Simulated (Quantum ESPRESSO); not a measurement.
# Tuning a hybrid functional on GaN

How does the gap of GaN depend on the share of exact exchange in a hybrid functional?

Program: Quantum ESPRESSO 7.5. Level of theory: DFT PBE, scalar-relativistic, plane waves, PseudoDojo norm-conserving pseudopotentials, table sr-pbe-0.4.1-standard, in the first sound run; inputs show where later runs differ. Results are calculated unless marked as measured.

This is a report of a sequence of runs, with most program output left out.

**1. Starting point**

Symmetry: F-43m, No. 216, cubic system. The conventional cell has a = 4.507 Å, b = 4.507 Å, c = 4.507 Å, α = 90.00°, β = 90.00°, γ = 90.00°. Nearest to Ga lie 4 N at 1.95 Å. Nearest to N lie 4 Ga at 1.95 Å. Farther neighbours and most contacts between anions are not listed.

**2. Ground state**

The semilocal ground state, on a finer mesh, as the point of departure.

scf.in

```
&CONTROL
  calculation = 'scf'
  prefix      = 'x'
  outdir      = './tmp'
  pseudo_dir  = './pseudo'
  tprnfor     = .true.
  tstress     = .true.
/
&SYSTEM
  ibrav       = 0
  nat         = 2
  ntyp        = 2
  ecutwfc     = 84.0
  occupations = 'fixed'
  nbnd        = 11
/
&ELECTRONS
  conv_thr         = 1.0d-12
  mixing_beta      = 0.7
  electron_maxstep = 100
/
ATOMIC_SPECIES
 Ga     69.7230  Ga.upf
 N      14.0070  N.upf
CELL_PARAMETERS angstrom
     0.000000000    2.253501000    2.253501000
     2.253501000    0.000000000    2.253501000
     2.253501000    2.253501000    0.000000000
ATOMIC_POSITIONS crystal
 Ga     0.000000000   0.000000000   0.000000000
 N      0.250000000   0.250000000   0.250000000
K_POINTS automatic
 10 10 10 0 0 0
```

On the command line:

```sh
$ OMP_NUM_THREADS=1 mpirun -n 8 pw.x -nk 8 -in scf.in > scf.out
```

Wall time 4 s (8 MPI ranks of Arm Neoverse V2, shared host); peak memory 0.08 GiB; 31 s of CPU time.

Numbers from this step:

```yaml
free_energy: -2364.1228 eV
energy_per_atom: -1182.0614 eV
volume_per_atom: 11.44 Å³
pressure: 5.187 GPa
gap_on_the_ground_state_mesh: 1.759 eV
```

At this level the gap is 1.76 eV on the k-mesh of the self-consistent run, which can miss the band edges.

**3. Hybrid run, α = 0.01**

A share α of the semilocal exchange (in the screened form, of its short-range part) is replaced by exact exchange; cell, mesh and files are the same in all hybrid runs, which are listed by α.

This step: DFT PBE0-type hybrid, scalar-relativistic, plane waves, PseudoDojo norm-conserving pseudopotentials, table sr-pbe-0.4.1-standard (Quantum ESPRESSO 7.5).

scf.in

```
&CONTROL
  calculation = 'scf'
  prefix      = 'x'
  outdir      = './tmp'
  pseudo_dir  = './pseudo'
  tprnfor     = .false.
  tstress     = .false.
/
&SYSTEM
  ibrav        = 0
  nat          = 2
  ntyp         = 2
  ecutwfc      = 84.0
  input_dft    = 'pbe0'
  occupations  = 'fixed'
  nbnd         = 11
  nqx1         = 4
  nqx2         = 4
  nqx3         = 4
  ecutfock     = 126
  exx_fraction = 0.01
/
&ELECTRONS
  conv_thr         = 1.0d-08
  mixing_beta      = 0.7
  electron_maxstep = 100
/
ATOMIC_SPECIES
 Ga     69.7230  Ga.upf
 N      14.0070  N.upf
CELL_PARAMETERS angstrom
     0.000000000    2.253501000    2.253501000
     2.253501000    0.000000000    2.253501000
     2.253501000    2.253501000    0.000000000
ATOMIC_POSITIONS crystal
 Ga     0.000000000   0.000000000   0.000000000
 N      0.250000000   0.250000000   0.250000000
K_POINTS automatic
 4 4 4 0 0 0
```

It took 10 s on 8 MPI ranks; peak memory 0.21 GiB; 80 s of CPU time.

This step gave:

| Property | Result |
| --- | --- |
| free energy | -2360.3772 eV |
| energy per atom | -1180.1886 eV |
| gap on the mesh of this run | 1.807 eV |

At α = 0.01 the gap is 1.807 eV.

**4. Hybrid run, α = 0.05**

The geometry of step 3 again, with the exact exchange changed.

Edit scf.in of step 3 so:

```diff
@@ -20,3 +20,3 @@
   ecutfock     = 126
-  exx_fraction = 0.01
+  exx_fraction = 0.05
 /
```

Wall time 13 s (8 MPI ranks); peak memory 0.21 GiB; 1.7 min of CPU time.

At α = 0.05 the gap is 2.081 eV, +274 meV from α = 0.01.

**5. Hybrid run, α = 0.1**

The geometry of step 4 again, with the exact exchange changed.

Edit scf.in of step 4 so:

```diff
@@ -20,3 +20,3 @@
   ecutfock     = 126
-  exx_fraction = 0.05
+  exx_fraction = 0.1
 /
```

It took 14 s on 8 MPI ranks; peak memory 0.21 GiB; 1.8 min of CPU time.

At α = 0.1 the gap is 2.427 eV, +346 meV from α = 0.05.

**6. Hybrid run, α = 0.15**

The geometry of step 5 again, with the exact exchange changed.

Edit scf.in of step 5 so:

```diff
@@ -20,3 +20,3 @@
   ecutfock     = 126
-  exx_fraction = 0.1
+  exx_fraction = 0.15
 /
```

It took 16 s on 8 MPI ranks; peak memory 0.21 GiB; 2.1 min of CPU time.

At α = 0.15 the gap is 2.777 eV, +350 meV from α = 0.1.

**7. Hybrid run, α = 0.2**

The geometry of step 6 again, with the exact exchange changed.

Edit scf.in of step 6 so:

```diff
@@ -20,3 +20,3 @@
   ecutfock     = 126
-  exx_fraction = 0.15
+  exx_fraction = 0.2
 /
```

Wall time 16 s (8 MPI ranks); peak memory 0.21 GiB.

At α = 0.2 the gap is 3.132 eV, +354 meV from α = 0.15.

**8. Hybrid run, α = 0.25**

Against step 7, at the same geometry, the exact exchange changes.

Edit scf.in of step 7 so:

```diff
@@ -20,3 +20,3 @@
   ecutfock     = 126
-  exx_fraction = 0.2
+  exx_fraction = 0.25
 /
```

It took 20 s on 8 MPI ranks; peak memory 0.21 GiB; 2.6 min of CPU time.

At α = 0.25 the gap is 3.490 eV, +358 meV from α = 0.2.

**9. Hybrid run, α = 0.3**

The geometry of step 8 again, with the exact exchange changed.

Edit scf.in of step 8 so:

```diff
@@ -20,3 +20,3 @@
   ecutfock     = 126
-  exx_fraction = 0.25
+  exx_fraction = 0.3
 /
```

Wall time 19 s (8 MPI ranks); peak memory 0.21 GiB; 2.6 min of CPU time.

At α = 0.3 the gap is 3.851 eV, +362 meV from α = 0.25.

**10. Hybrid run, α = 0.35**

The geometry of step 9 again, with the exact exchange changed.

Edit scf.in of step 9 so:

```diff
@@ -20,3 +20,3 @@
   ecutfock     = 126
-  exx_fraction = 0.3
+  exx_fraction = 0.35
 /
```

It took 19 s on 8 MPI ranks; peak memory 0.21 GiB.

At α = 0.35 the gap is 4.217 eV, +365 meV from α = 0.3.

**11. Hybrid run, α = 0.4**

The geometry of step 10 again, with the exact exchange changed.

Edit scf.in of step 10 so:

```diff
@@ -20,3 +20,3 @@
   ecutfock     = 126
-  exx_fraction = 0.35
+  exx_fraction = 0.4
 /
```

It took 21 s on 8 MPI ranks; peak memory 0.21 GiB.

At α = 0.4 the gap is 4.585 eV, +368 meV from α = 0.35.

**12. Hybrid run, α = 0.45**

The geometry of step 11 again, with the exact exchange changed.

Edit scf.in of step 11 so:

```diff
@@ -20,3 +20,3 @@
   ecutfock     = 126
-  exx_fraction = 0.4
+  exx_fraction = 0.45
 /
```

Wall time 22 s (8 MPI ranks); peak memory 0.21 GiB.

At α = 0.45 the gap is 4.956 eV, +371 meV from α = 0.4.

**13. What came out**

```yaml
alpha_0p01: gap 1.807 eV
alpha_0p05: gap 2.081 eV
alpha_0p1: gap 2.427 eV
alpha_0p15: gap 2.777 eV
alpha_0p2: gap 3.132 eV
alpha_0p25: gap 3.490 eV
alpha_0p3: gap 3.851 eV
alpha_0p35: gap 4.217 eV
alpha_0p4: gap 4.585 eV
alpha_0p45: gap 4.956 eV
```

The gap grows almost linearly with the share α of exact exchange: E_g = 1.71 eV + 7.16 eV · α, with a largest miss of 21 meV. The exchange is unscreened, so its long-range part is mixed in too and converges slowly with the mesh. The gap is read on the 4×4×4 mesh, with exchange summed on 4×4×4 points; an extremum off the mesh would lower it, and a coarse exchange sum shifts gap and slope. Total energies of these runs are not comparable with the semilocal one. The pseudopotentials and their core corrections were made with PBE. Spin–orbit coupling is left out.

[Launcher and loader lines and one remark on files are left out of these logs.]

[Logs are printed without paths, hosts, clocks, repeated set-up lines and the standing remarks that a program may print on its own settings, such as how far it seeks lower states.]

[Hosts, paths, dates, database ids (printed as entryN), source tags and the programs' standing remarks are cut or masked in the printed files.]
